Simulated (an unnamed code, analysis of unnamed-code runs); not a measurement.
# MgF2 (P4_2/mnm), nudged elastic band: Mg_i by the interstitialcy path (q = +2), part 3 of 3

How high is the barrier when Mg changes place in MgF2 (P4_2/mnm)? The case: Mg_i by the interstitialcy path, charge +2, in a cell of 72 host atoms with 1 Mg put in.

unnamed code; plane-wave PAW DFT, PBEsol; nudged elastic band between two relaxed defect structures at fixed charge in a uniform background; PAW set soft_1.

So far: The starting structure; Relaxation of the start point, charge +2; Relaxation of the end point, charge +2; Nudged elastic band, charge +2.

### 4. Nudged elastic band, charge +2 (continued)

Track of the atom that was set to move:

```csv
image,x (Å),y (Å),z (Å),nearest neighbour,distance (Å)
0,2.327,4.63,1.532,F,1.88
1,2.361,4.444,1.538,F,1.869
2,2.39,4.279,1.54,F,1.852
3,2.446,4.076,1.543,F,1.841
4,2.581,3.666,1.539,F,1.835
5,2.613,3.129,1.539,F,1.857
6,2.449,2.675,1.532,F,1.891
```

The band met its tolerance of 0.04 eV/Å after 10 iterations, with image 3 on top (the start counts as 0). Mg73, which moves farthest between the ends, has 6 F at 1.88 to 1.99 Å nearest at the start and 4 F at 1.84 to 1.96 Å at the top.

### 5. Single point at the start point, PBEsol, denser k-mesh

Three single points on a mesh of more k-points (start, top, end) test the sampling. The start is shown; top and end are run alike.

This step: plane-wave PAW DFT, PBEsol; single point of a defect supercell on a structure of the PBEsol path; PAW set soft_1.

qp2.start.mesh/input.yaml reads:

```yaml
crystal:
  lattice:
    - [9.27873723, 0.0, 0.0]
    - [0.0, 9.27873723, 0.0]
    - [0.0, 0.0, 9.19092355]
  atoms:
    - { symbol: Mg, position: [0.23987711, 0.20881993, 0.16665622] }
    - { symbol: Mg, position: [-0.00614709, -0.00047882, -0.00408829] }
    - { symbol: F, position: [0.33405131, 0.36233755, 0.02247374] }
    - { symbol: F, position: [0.40277079, 0.08620007, 0.16664546] }
    - { symbol: F, position: [0.15195821, 0.1453053, -0.00885058] }
    - { symbol: F, position: [0.08276965, 0.38576544, 0.16668525] }
[... 2 atom lines left out ...]
    - { symbol: F, position: [0.33407965, 0.36232213, 0.3108919] }
[... 1 atom line left out ...]
    - { symbol: F, position: [0.15196781, 0.14529602, 0.3421641] }
[... 10 atom lines left out ...]
    - { symbol: F, position: [0.41874684, 0.61235661, 0.16667622] }
[... 6 atom lines left out ...]
    - { symbol: F, position: [0.16746274, 0.63579329, 0.31087741] }
[... 12 atom lines left out ...]
    - { symbol: F, position: [0.59588316, 0.39824004, 0.16664917] }
[... 19 atom lines left out ...]
    - { symbol: Mg, position: [0.52111872, 0.49801979, 0.33972876] }
[... 10 atom lines left out ...]
    - { symbol: Mg, position: [0.25078037, 0.49903133, 0.16671263] }
total_charge: 2
basis:
  ecutwfc: 420
  xc_grid: 2
hamiltonian:
  xc: pbesol
  pseudopotentials: { kind: paw, paw: { folder: soft_1 }, xc_functional: pbe }
kpoints:
  mp_grid: { grid: [2, 2, 2], shift: [0.5, 0.5, 0.5] }
scf:
  occupations: { method: fixed }
  max_iter: 120
output:
  forces: true
  eigenvalues: true
checkpoint:
  write: "../qp2.start.mesh.run"
  compress: false
  write_wavefunctions: false
  write_every: 100000
```

Run with:

```bash
dft run input.yaml --threads 4 --pin off --max-ram 8478MiB --backend cpu --events-out ev --progress --plain --runs-dir out
```

Numbers of over 12 decimals in the logs are rounded to 6 here.

The program printed:

```text
[...]
Crystal: 73 atoms, lattice volume = 791.292 Å³
Basis set: ecut = 420 eV, 15483 PW (Γ), exchange–correlation on 128×128×128 points (8 copies of the dense FFT grid, shifted against one another)
Bands: 365, of which v1, the nominal top of the filled ones, is band 292 counted from 1 (291 counted from 0)
Symmetry: 1 space group operations
[...]
k-points: 4 of 8 (time reversal used)
[...]
SCF iter   1: F=—  HF=-86384.730863 eV  |F-HF|=—  |Δ(HF+E_count)|=         —  Δρ=1.20e-1  dr2=7.75e1  ethr=3.10e-3  ⟨swp⟩=5.0  Hψ=4834  notcnv=0  defer=280
[...]
SCF iter   3: F=—  HF=-86357.467674 eV  |F-HF|=—  |Δ(HF+E_count)|=    3.74e0  Δρ=1.97e-2  dr2=3.08e0  ethr=3.10e-3  ⟨swp⟩=3.0  Hψ=2274  notcnv=0  defer=172
[...]
SCF converged after 11 iterations
Free energy (F): -86356.751087 eV
[...]
Internal energy: -86356.751087 eV  (E = F + TS)
E sigma→0 (E₀):  -86356.751087 eV
Fermi energy:    2.460783 eV
[...]
--- Forces (eV/Å), atoms counted from 1 ---
  atom   1  Mg     0.00116209     0.00211256     0.00003821
  atom   2  Mg    -0.00030539    -0.00012976    -0.00002959
  atom   3  F     -0.00008330     0.00142294     0.00013898
  atom   4  F      0.00071502    -0.00023936     0.00025682
  atom   5  F      0.00048522    -0.00049344    -0.00028465
  atom   6  F      0.00022958     0.00125092    -0.00010010
  [... 2 atoms left out ...]
  atom   9  F     -0.00045540     0.00126210    -0.00053993
  [... 1 atom left out ...]
  atom  11  F      0.00054206    -0.00046986     0.00040536
  [... 10 atoms left out ...]
  atom  22  F      0.00028289    -0.00057794    -0.00008396
  [... 19 atoms left out ...]
  atom  42  F     -0.00039513    -0.00082829     0.00015999
  [... 30 atoms left out ...]
  atom  73  Mg    -0.00033526     0.00072706    -0.00051808
  max |Σ_I F_I| component: 7.60e-6 eV/Å
--- Band table (eV) ---
[...]
[... further k-points left out ...]
```

Wall time 72 s (4 threads of Arm Neoverse V1, shared host); peak memory 4.6 GiB; 4.7 min of CPU time.

This step gave:

```
free energy : -86356.7511 eV
```

### 6. Barrier from single points, PBEsol, denser k-mesh

Analysis of the runs above: barrier from PBEsol single points on the PBEsol path; PAW set soft_1.

It gives:

- barrier forward: 0.5230 eV
- barrier backward: 0.5228 eV
- end less start: 1.16e-4 eV

This gives 0.523 eV against the band's 0.523 eV (backward 0.523 against 0.523 eV). This mesh holds only the band's own point and its sign variants, so it tests the average over those and no finer sampling.

### 7. Single point at the start point, r2SCAN

Three single points with a meta-GGA, at its higher cutoff of 500 eV, show what it does to the barrier on the path found. The start is shown; top and end are run alike.

This step: plane-wave PAW DFT, r2SCAN; single point of a defect supercell on a structure of the PBEsol path; PAW set soft_1.

qp2.start.r2scan/input.yaml, as its differences from qp2.start.mesh/input.yaml of step 5:

```diff
@@ -28,9 +28,9 @@
 basis:
-  ecutwfc: 420
+  ecutwfc: 500
   xc_grid: 2
 hamiltonian:
-  xc: pbesol
-  pseudopotentials: { kind: paw, paw: { folder: soft_1 }, xc_functional: pbe }
+  xc: r2scan
+  pseudopotentials: { kind: paw, paw: { folder: soft_1 } }
 kpoints:
-  mp_grid: { grid: [2, 2, 2], shift: [0.5, 0.5, 0.5] }
+  mp_grid: { grid: [1, 1, 1], shift: [0.25, 0.25, 0.25] }
 scf:
@@ -42,3 +42,3 @@
 checkpoint:
-  write: "../qp2.start.mesh.run"
+  write: "../qp2.start.r2scan.run"
   compress: false
```

The program printed:

```text
[...]
Crystal: 73 atoms, lattice volume = 791.292 Å³
Basis set: ecut = 500 eV, 20053 PW (Γ), exchange–correlation on 144×144×144 points (8 copies of the dense FFT grid, shifted against one another)
Bands: 365, of which v1, the nominal top of the filled ones, is band 292 counted from 1 (291 counted from 0)
Symmetry: 1 space group operations
[...]
k-points: 1
[...]
SCF iter   1: F=—  HF=-87197.804590 eV  |F-HF|=—  |Δ(HF+E_count)|=         —  Δρ=1.15e-1  dr2=6.82e1  dr2_τ=7.52e-1  ethr=3.10e-3  ⟨swp⟩=5.0  Hψ=1175  notcnv=0  defer=70
[...]
SCF iter  10: F=-87178.957097 eV  HF=-87178.957097 eV  |F-HF|=1.57e-8  |Δ(HF+E_count)|=  7.42e-10  Δρ=2.73e-6  dr2=3.18e-8  dr2_τ=2.74e-9  ethr=1.71e-11  ⟨swp⟩=13.0  Hψ=1679  notcnv=0
SCF 1 converged in 10 iterations: F = -87178.957097 eV  dr2 = 3.18e-8
[...]
SCF converged after 10 iterations
Free energy (F): -87178.957097 eV
[...]
Internal energy: -87178.957097 eV  (E = F + TS)
E sigma→0 (E₀):  -87178.957097 eV
Fermi energy:    1.909133 eV
[...]
--- Forces (eV/Å), atoms counted from 1 ---
  atom   1  Mg     0.00913828     0.01934240     0.00011594
  atom   2  Mg     0.00466600    -0.00077867    -0.00440202
  atom   3  F     -0.00345696     0.02601167     0.01015198
  atom   4  F     -0.02911950     0.02918895     0.00030090
  atom   5  F     -0.00160985    -0.00891882     0.01844749
  atom   6  F      0.05788007     0.04240703    -0.00016616
  [... 2 atoms left out ...]
  atom   9  F     -0.00374826     0.02592182    -0.01067376
  [... 1 atom left out ...]
  atom  11  F     -0.00157792    -0.00887257    -0.01832361
  [... 10 atoms left out ...]
  atom  22  F     -0.05675860    -0.04235599    -0.00001782
  [... 19 atoms left out ...]
  atom  42  F      0.01712139    -0.00871153     0.00015730
  [... 30 atoms left out ...]
  atom  73  Mg    -0.00010651     0.00048750    -0.00057536
  max |Σ_I F_I| component: 1.32e-3 eV/Å
--- Band table (eV) ---
[...]
```

Run time: 31 s. Hardware: 4 threads; peak memory 2.2 GiB; 2 min of CPU time.

Read from the output:

- free energy: -87178.9571 eV

### 8. Barrier from single points, r2SCAN

Analysis of the runs above: barrier from r2SCAN single points on the PBEsol path; PAW set soft_1.

It gives:

| Item | Value |
| --- | --- |
| barrier forward | 0.5748 eV |
| barrier backward | 0.5750 eV |
| end less start | -2.22e-4 eV |

This gives 0.575 eV against the band's 0.523 eV.

### 9. Saddle search from image 3

A minimum-mode search from an image of the band needs no end points, and checks the top by another method.

This step: plane-wave PAW DFT, PBEsol; minimum-mode saddle search in a defect supercell, started from an image of the band; PAW set soft_1.

qp2.saddle/input.yaml reads:

```yaml
crystal:
  lattice:
    - [9.27873723, 0.0, 0.0]
    - [0.0, 9.27873723, 0.0]
    - [0.0, 0.0, 9.19092355]
  atoms:
    - { symbol: Mg, position: [0.24030362, 0.05863935, 0.16560881] }
    - { symbol: Mg, position: [-0.01750143, 0.00163784, -0.00955264] }
    - { symbol: F, position: [0.34841315, 0.36196908, -0.00264137] }
    - { symbol: F, position: [0.43315498, 0.10515576, 0.16693764] }
    - { symbol: F, position: [0.15433748, 0.13564298, -0.00388614] }
    - { symbol: F, position: [0.07091109, 0.39177706, 0.16640368] }
    - { symbol: Mg, position: [0.25204672, 0.2483334, 0.49910196] }
    - { symbol: Mg, position: [-0.01674991, 0.00141349, 0.34254084] }
    - { symbol: F, position: [0.34962418, 0.36147279, 0.33717813] }
    - { symbol: F, position: [0.40890485, 0.10100806, 0.49414191] }
    - { symbol: F, position: [0.15543375, 0.13530688, 0.33620402] }
    - { symbol: F, position: [0.09506147, 0.39569877, 0.49368149] }
    - { symbol: Mg, position: [0.25203764, 0.24882634, 0.83434721] }
    - { symbol: Mg, position: [0.00683702, -0.00496211, 0.66658177] }
    - { symbol: F, position: [0.34267849, 0.35373748, 0.66669114] }
    - { symbol: F, position: [0.40898358, 0.10142977, 0.83980686] }
    - { symbol: F, position: [0.16141622, 0.14336273, 0.66674962] }
    - { symbol: F, position: [0.09516558, 0.39610515, 0.83919121] }
    - { symbol: Mg, position: [0.2520958, 0.74871682, 0.16671867] }
    - { symbol: Mg, position: [-0.01456758, 0.49938039, -0.00457803] }
    - { symbol: F, position: [0.33417793, 0.8711371, 0.01407192] }
    - { symbol: F, position: [0.40720169, 0.59399555, 0.16662998] }
    - { symbol: F, position: [0.16948429, 0.62750533, 0.01328796] }
    - { symbol: F, position: [0.09714229, 0.90346011, 0.16670504] }
    - { symbol: Mg, position: [0.25252874, 0.74875005, 0.5008274] }
    - { symbol: Mg, position: [-0.01488077, 0.49922519, 0.33764092] }
    - { symbol: F, position: [0.33461001, 0.86963762, 0.32024478] }
    - { symbol: F, position: [0.41148648, 0.60707362, 0.49395619] }
    - { symbol: F, position: [0.17005534, 0.62572348, 0.31901718] }
    - { symbol: F, position: [0.09286587, 0.88979424, 0.49390267] }
    - { symbol: Mg, position: [0.25162491, 0.74839778, 0.83263658] }
    - { symbol: Mg, position: [0.00593272, 0.49617968, 0.66649773] }
    - { symbol: F, position: [0.34166075, 0.85372285, 0.66702666] }
    - { symbol: F, position: [0.41121305, 0.6072628, 0.83938332] }
    - { symbol: F, position: [0.16244679, 0.64341793, 0.66635445] }
    - { symbol: F, position: [0.09258497, 0.89001783, 0.83936153] }
    - { symbol: Mg, position: [0.75200869, 0.24851604, 0.16666051] }
    - { symbol: Mg, position: [0.51897965, -0.00226908, -0.00425296] }
    - { symbol: F, position: [0.83657965, 0.35362406, -0.00226276] }
    - { symbol: F, position: [0.90838722, 0.10054008, 0.16668261] }
    - { symbol: F, position: [0.66765965, 0.14345083, -0.00224149] }
    - { symbol: F, position: [0.59563779, 0.39649318, 0.16664882] }
    - { symbol: Mg, position: [0.75210838, 0.24833463, 0.5053059] }
    - { symbol: Mg, position: [0.51866522, -0.00235656, 0.33797964] }
    - { symbol: F, position: [0.83637412, 0.3535974, 0.3355652] }
    - { symbol: F, position: [0.90712518, 0.10240578, 0.50764042] }
    - { symbol: F, position: [0.66741519, 0.14346847, 0.33564259] }
    - { symbol: F, position: [0.59740054, 0.39466499, 0.50815148] }
    - { symbol: Mg, position: [0.75195638, 0.24876202, 0.82806624] }
    - { symbol: Mg, position: [0.49811513, 0.00101378, 0.66692539] }
    - { symbol: F, position: [0.84953151, 0.35176435, 0.66660144] }
    - { symbol: F, position: [0.90661358, 0.10239455, 0.82519984] }
    - { symbol: F, position: [0.65448967, 0.14538246, 0.66673621] }
    - { symbol: F, position: [0.59685774, 0.39462843, 0.82575072] }
    - { symbol: Mg, position: [0.75204886, 0.74851365, 0.16668227] }
    - { symbol: Mg, position: [0.52074345, 0.49567768, -0.00916459] }
    - { symbol: F, position: [0.84121662, 0.85091351, -0.00043888] }
    - { symbol: F, position: [0.90905668, 0.60734224, 0.16657786] }
    - { symbol: F, position: [0.66259778, 0.64611227, -0.00041162] }
    - { symbol: F, position: [0.59501578, 0.88969174, 0.16684818] }
    - { symbol: Mg, position: [0.75209478, 0.74859461, 0.50416604] }
    - { symbol: Mg, position: [0.52159287, 0.49542375, 0.34286301] }
    - { symbol: F, position: [0.84142444, 0.85097736, 0.33378735] }
    - { symbol: F, position: [0.91073439, 0.60511379, 0.50302131] }
    - { symbol: F, position: [0.66290246, 0.64614619, 0.33383084] }
    - { symbol: F, position: [0.59350153, 0.89204126, 0.50340617] }
    - { symbol: Mg, position: [0.7519884, 0.74848829, 0.82921106] }
    - { symbol: Mg, position: [0.49724848, 0.5020707, 0.6667842] }
    - { symbol: F, position: [0.84798086, 0.8514711, 0.66668921] }
    - { symbol: F, position: [0.9105515, 0.60505352, 0.83002719] }
    - { symbol: F, position: [0.65616427, 0.64556875, 0.66668413] }
    - { symbol: F, position: [0.5934479, 0.89203186, 0.83028308] }
    - { symbol: Mg, position: [0.26357547, 0.43923958, 0.16786581] }
total_charge: 2
basis:
  ecutwfc: 420
  xc_grid: 2
hamiltonian:
  xc: pbesol
  pseudopotentials: { kind: paw, paw: { folder: soft_1 }, xc_functional: pbe }
kpoints:
  mp_grid: { grid: [1, 1, 1], shift: [0.25, 0.25, 0.25] }
scf:
  occupations: { method: fixed }
  max_iter: 120
output:
  forces: true
saddle:
  mode_guess:
    - [0.1545, -0.4919, 0.0]
    - [0.0091, 0.0115, 0.0206]
    - [0.0868, -0.0549, -0.1409]
    - [0.0631, 0.0934, -0.0001]
    - [0.0877, -0.0554, 0.1424]
    - [0.0611, 0.0935, -0.0003]
[... 2 atom lines left out ...]
    - [0.0872, -0.0554, 0.1412]
[... 1 atom line left out ...]
    - [0.0863, -0.054, -0.1411]
[... 10 atom lines left out ...]
    - [-0.1374, -0.1676, 0.0012]
    - [-0.0606, 0.0731, -0.1373]
[... 5 atom lines left out ...]
    - [-0.0598, 0.0741, 0.1407]
[... 12 atom lines left out ...]
    - [-0.032, -0.0095, 0.0006]
[... 30 atom lines left out ...]
    - [0.1534, -0.4909, -0.0014]
  f_tol: 0.05
  max_steps: 30
  order_check: false
  dr2_threshold: 1.0e-08
```

The program printed:

```text
[... repeated set-up lines and file paths are left out, and long positions are rounded to six places ...]
Warning: saddle: disabling space-group detection — the unstable mode generally breaks the start geometry's symmetry, and a symmetrised force would hide it, so no spatial operation reduces the k-mesh or symmetrises the density; [...]
Engine: dft, aarch64-unknown-linux-gnu
Pseudopotentials: kind: paw
Pseudopotential: Mg, paw, valence charge 10, recommended cutoff 420 eV (normal), soft_1/Mg.paw
Pseudopotential: F, paw, valence charge 7, recommended cutoff 420 eV (normal), soft_1/F.paw
Functional definition: PBEsol
  exchange = pbesol_x
  correlation = pbesol_c
saddle search: every force call converges dr2 to 1.0e-8 eV
Crystal: 73 atoms, lattice volume = 791.292 Å³
Basis set: ecut = 420 eV, 15483 PW (Γ), exchange–correlation on 128×128×128 points (8 copies of the dense FFT grid, shifted against one another)
Bands: 365, of which v1, the nominal top of the filled ones, is band 292 counted from 1 (291 counted from 0)
Symmetry: 1 space group operations
k-points: 1
[...]
SCF 5 converged in 6 iterations: F = -86356.227782 eV  dr2 = 5.19e-9
[...]
SCF 6 converged in 6 iterations: F = -86356.227896 eV  dr2 = 3.01e-9
[...]
SCF 7 converged in 6 iterations: F = -86356.227908 eV  dr2 = 2.82e-9
[...]
SCF 8 converged in 6 iterations: F = -86356.227761 eV  dr2 = 3.57e-9
saddle step   1: F+E_penalty+E_count = -86356.22804247 eV  max|allowed force component| = 1.480e-2 eV/Å  curvature = -0.2011 eV/Å²  mode residual = 4.58e-1 eV/Å²  Δτ_max = 0.0000 Å  (1 rotations, 8 force calls, 54 SCF iters)
[...]
saddle step   2: F+E_penalty+E_count = -86356.22852399 eV  max|allowed force component| = 5.011e-3 eV/Å  curvature = -0.2538 eV/Å²  mode residual = 2.50e-1 eV/Å²  Δτ_max = 0.0132 Å  (1 rotations, 8 force calls, 49 SCF iters)
[...]
SCF 18 converged in 6 iterations: F = -86356.228563 eV  dr2 = 5.58e-9
[...]
SCF 19 converged in 6 iterations: F = -86356.228178 eV  dr2 = 3.14e-9
[...]
SCF 20 converged in 6 iterations: F = -86356.228375 eV  dr2 = 9.23e-9
[...]
SCF 21 converged in 6 iterations: F = -86356.228563 eV  dr2 = 5.58e-9
[...]
Error: SIGTERM received: cancelled by the caller after 2 completed SCF iterations
```

The job ended after 4.4 min (4 threads; peak memory 1.6 GiB).

The run was cut off at its time limit.

The program's message: “Error: SIGTERM received: cancelled by the caller after 2 completed SCF iterations”

### 10. Summary of results

```
barrier forward                                   : 0.52 eV
barrier backward                                  : 0.52 eV
end less start                                    : 0.00 eV
hop length                                        : 1.96 Å
band iterations, as the log counts them           : 10
barrier from single points, PBEsol, denser k-mesh : 0.52 eV
barrier from single points, r2SCAN                : 0.57 eV
```

In words: The top of the band lies 0.52 eV above the start and 0.52 eV above the end. With an assumed prefactor of 1e13 per second it gives one hop a second along this one path at about 200 K; whether such hops link up through the crystal wasn't checked. Across functionals on this path (PBEsol 0.523 and r2SCAN 0.575 eV) the forward values spread by 0.052 eV. The order of the top as a saddle was not checked for all atoms, so a bent path could be lower. No image-charge correction is applied; it largely cancels along a path if the charge stays localised alike. Keep in mind: one k-point off the zone centre stands for the whole zone.

[Logs are printed without paths, hosts, clocks, repeated set-up lines and the standing remarks that a program may print on its own settings, such as how far it seeks lower states.]

[Hosts, paths, dates, database ids (printed as entryN), source tags and the programs' standing remarks are cut or masked in the printed files.]
